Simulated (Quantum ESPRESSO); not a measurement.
# How the functional moves the magnetism of CuF2, part 3 of 3

Two starts of CuF2 are run at each rung of the functional.

Quantum ESPRESSO 7.5; LDA with U = 6 eV on Cu d (ortho-atomic projectors); plane waves with GBRV 1.5 LDA potentials, no spin-orbit coupling (settings of the first rung).

So far, largest spin moment in the atom's sphere (μB): step 2 (rung 1, start ferro ++, LDA GBRV, Quantum ESPRESSO) 0.807; step 5 (rung 2, start antiferro +-, PBEsol GBRV, Quantum ESPRESSO) 0.803; step 6 (rung 3, start ferro ++, PBE GBRV, Quantum ESPRESSO) 0.826; step 7 (rung 3, start antiferro +-, PBE GBRV, Quantum ESPRESSO) 0.810; step 8 (rung 4, start ferro ++, GBRV PBE, Quantum ESPRESSO) 0.821.

**11. Rung 5, start antiferro +-**

Level of this step: revPBE with U = 6 eV on Cu d (ortho-atomic projectors); plane waves with GBRV 1.5 PBE potentials, no spin-orbit coupling (Quantum ESPRESSO).

pw.in

```
&CONTROL
  calculation = 'scf'
  prefix = 'pwscf'
  outdir = './tmp'
  pseudo_dir = './pseudo'
  disk_io = 'nowf'
  tprnfor = .true.
  tstress = .true.
/
&SYSTEM
  ibrav = 0
  nat = 6
  ntyp = 3
  ecutwfc = 40
  ecutrho = 280
  nbnd = 44
  input_dft = 'revpbe'
  occupations = 'smearing'
  smearing = 'fd'
  degauss = 0.00999582
  nspin = 2
  starting_magnetization(1) = 0.0526
  starting_magnetization(2) = -0.0526
  starting_magnetization(3) = 0
/
&ELECTRONS
  conv_thr = 1.2d-08
  electron_maxstep = 150
  mixing_beta = 0.3
/
ATOMIC_SPECIES
Cu1    63.5460 cu_pbe_v1.2.uspp.F.UPF
Cu2    63.5460 cu_pbe_v1.2.uspp.F.UPF
F      18.9984 f_pbe_v1.4.uspp.F.UPF
CELL_PARAMETERS angstrom
   3.3200000000    0.0000000000    0.0000000000
   0.0000000000    4.5400000000    0.0000000000
  -2.7868682953    0.0000000000    4.5589330534
ATOMIC_POSITIONS crystal
Cu1     0.0000000000    0.0000000000    0.0000000000
Cu2     0.0000000000    0.5000000000    0.5000000000
F       0.2560000000    0.3000000000    0.3000000000
F       0.7440000000    0.8000000000    0.2000000000
F       0.7440000000    0.7000000000    0.7000000000
F       0.2560000000    0.2000000000    0.8000000000
K_POINTS automatic
8 8 8 0 0 0
HUBBARD {ortho-atomic}
U Cu1-3d 6.0000
U Cu2-3d 6.0000
```

Command:

```sh
$ OMP_NUM_THREADS=1 mpirun -n 4 pw.x -nk 4 -in pw.in > pw.out
```

What it wrote:

```text
     [... lines left out ...]
Program PWSCF v.7.5 starts
     [... lines left out ...]
     number of atoms/cell      =            6
     [... lines left out ...]
     number of electrons       =        66.00
     number of Kohn-Sham states=           44
     kinetic-energy cutoff     =      40.0000  Ry
     charge density cutoff     =     280.0000  Ry
     scf convergence threshold =      1.2E-08
     [... lines left out ...]
      2 Sym. Ops., with inversion, found
     [... lines left out ...]
     number of k points=   260  Fermi-Dirac smearing, width (Ry)=  0.0100
     [... lines left out ...]
     iteration #  7     ecut=    40.00 Ry     beta= 0.30
     [... lines left out ...]
[key lines of the parts left out:]
total energy              =   -1002.17877519 Ry
total magnetization       =    -0.00 Bohr mag/cell
```

Elapsed: 4.2 min, on 4 MPI ranks of Intel Xeon Platinum 8259CL at 2.50GHz (Skylake/Cascade Lake), shared host; peak memory 1.3 GiB.

Residual by cycle:

cycle, log10 residual and a bar from the least value:
```
        1        1.0 ##############################
        2        0.0 ######################
        3       -0.3 ####################
        4       -1.2 #############
        5       -2.5 ##
        6       -2.9
```

The run was cut off at its time limit.

After 6 cycles the residual stands at 0.0014.

**12. Rung 6, start ferro ++**

pw.in

```
&CONTROL
  calculation = 'scf'
  prefix = 'pwscf'
  outdir = './tmp'
  pseudo_dir = './pseudo'
  disk_io = 'nowf'
  tprnfor = .true.
  tstress = .true.
/
&SYSTEM
  ibrav = 0
  nat = 6
  ntyp = 2
  ecutwfc = 40
  ecutrho = 280
  nbnd = 45
  input_dft = 'rpbe'
  occupations = 'smearing'
  smearing = 'fd'
  degauss = 0.00999582
  nspin = 2
  starting_magnetization(1) = 0.0526
  starting_magnetization(2) = 0
/
&ELECTRONS
  conv_thr = 1.2d-08
  electron_maxstep = 150
  mixing_beta = 0.3
/
ATOMIC_SPECIES
Cu     63.5460 cu_pbe_v1.2.uspp.F.UPF
F      18.9984 f_pbe_v1.4.uspp.F.UPF
CELL_PARAMETERS angstrom
   3.3200000000    0.0000000000    0.0000000000
   0.0000000000    4.5400000000    0.0000000000
  -2.7868682953    0.0000000000    4.5589330534
ATOMIC_POSITIONS crystal
Cu      0.0000000000    0.0000000000    0.0000000000
Cu      0.0000000000    0.5000000000    0.5000000000
F       0.2560000000    0.3000000000    0.3000000000
F       0.7440000000    0.8000000000    0.2000000000
F       0.7440000000    0.7000000000    0.7000000000
F       0.2560000000    0.2000000000    0.8000000000
K_POINTS automatic
8 8 8 0 0 0
HUBBARD {ortho-atomic}
U Cu-3d 6.0000
```

What it wrote:

```text
     [... lines left out ...]
Program PWSCF v.7.5 starts
     [... lines left out ...]
     number of atoms/cell      =            6
     [... lines left out ...]
     number of electrons       =        66.00
     number of Kohn-Sham states=           45
     kinetic-energy cutoff     =      40.0000  Ry
     charge density cutoff     =     280.0000  Ry
     scf convergence threshold =      1.2E-08
     [... lines left out ...]
      4 Sym. Ops., with inversion, found ( 2 have fractional translation)
     [... lines left out ...]
     number of k points=   170  Fermi-Dirac smearing, width (Ry)=  0.0100
     [... lines left out ...]
     iteration #  1     ecut=    40.00 Ry     beta= 0.30
     [... lines left out ...]
     Tr[ns(  1)] (up, down, total) =   4.93548  4.08636  9.02184
     [... lines left out ...]
     Tr[ns(  2)] (up, down, total) =   4.93548  4.08636  9.02184
     [... lines left out ...]
```

Elapsed: 52 s, on 4 MPI ranks; peak memory 0.97 GiB.

The run was cut off at its time limit.

**13. Rung 6, start antiferro +-**

Edit pw.in of step 12 so:

```diff
@@ -12,6 +12,6 @@
   nat = 6
-  ntyp = 2
+  ntyp = 3
   ecutwfc = 40
   ecutrho = 280
-  nbnd = 45
+  nbnd = 44
   input_dft = 'rpbe'
@@ -22,3 +22,4 @@
   starting_magnetization(1) = 0.0526
-  starting_magnetization(2) = 0
+  starting_magnetization(2) = -0.0526
+  starting_magnetization(3) = 0
 /
@@ -30,3 +31,4 @@
 ATOMIC_SPECIES
-Cu     63.5460 cu_pbe_v1.2.uspp.F.UPF
+Cu1    63.5460 cu_pbe_v1.2.uspp.F.UPF
+Cu2    63.5460 cu_pbe_v1.2.uspp.F.UPF
 F      18.9984 f_pbe_v1.4.uspp.F.UPF
@@ -37,4 +39,4 @@
 ATOMIC_POSITIONS crystal
-Cu      0.0000000000    0.0000000000    0.0000000000
-Cu      0.0000000000    0.5000000000    0.5000000000
+Cu1     0.0000000000    0.0000000000    0.0000000000
+Cu2     0.0000000000    0.5000000000    0.5000000000
 F       0.2560000000    0.3000000000    0.3000000000
@@ -46,2 +48,3 @@
 HUBBARD {ortho-atomic}
-U Cu-3d 6.0000
+U Cu1-3d 6.0000
+U Cu2-3d 6.0000
```

What it wrote:

```text
     [... lines left out ...]
Program PWSCF v.7.5 starts
     [... lines left out ...]
     number of atoms/cell      =            6
     [... lines left out ...]
     number of electrons       =        66.00
     number of Kohn-Sham states=           44
     kinetic-energy cutoff     =      40.0000  Ry
     charge density cutoff     =     280.0000  Ry
     scf convergence threshold =      1.2E-08
     [... lines left out ...]
      2 Sym. Ops., with inversion, found
     [... lines left out ...]
     number of k points=   260  Fermi-Dirac smearing, width (Ry)=  0.0100
     [... lines left out ...]
     iteration #  1     ecut=    40.00 Ry     beta= 0.30
     [... lines left out ...]
```

Wall time 46 s (4 MPI ranks); peak memory 1.2 GiB.

The run was cut off at its time limit.

**14. The rungs together**

Ladder, by row:

| rung | functional | potentials | state from the first start | state from the second start | second less first (meV a seeded atom) | moment, first (μB) | moment, second (μB) | CPU time (s) |
| --- | --- | --- | --- | --- | --- | --- | --- | --- |
| 1 | LDA | GBRV 1.5 LDA | ferromagnetic | antiferromagnetic | -22.97 | 0.8074 | 0.7876 | 2620 |
| 2 | PBEsol | GBRV 1.5 PBEsol | ferromagnetic | antiferromagnetic | -20.91 | 0.8201 | 0.8027 | 2898 |
| 3 | PBE | GBRV 1.5 PBE | ferromagnetic | antiferromagnetic | -19.91 | 0.8259 | 0.8097 | 2829 |

**15. What came out**

```json
{
  "range of the largest moment, first start": "0.807 to 0.826 μB; second start 0.788 to 0.810 μB",
  "range of CPU time": "44 min to 48 min",
  "range of the energy difference": "-23.0 to -19.9 meV a seeded atom"
}
```

In words: For the first start the functionals give moments from 0.807 to 0.826 μB; all use the same cell, so differences in their own lattice constants don't enter. Rungs 4, 5 and 6 use pseudopotentials made with another functional. Energies are free energies at an electronic temperature of 1580 K, which lowers moments and differences where the moments are itinerant.

[Logs and program files are shortened in this print: banners, set-up blocks, solver, clock and traceback lines can be left out without a mark of their own.]

[Logs are printed without paths, hosts, clocks, repeated set-up lines and the standing remarks that a program may print on its own settings, such as how far it seeks lower states.]

[Hosts, paths, dates, database ids (printed as entryN), source tags and the programs' standing remarks are cut or masked in the printed files.]

[Where a cell is said to come from a database of computed structures, the database is the Materials Project.]
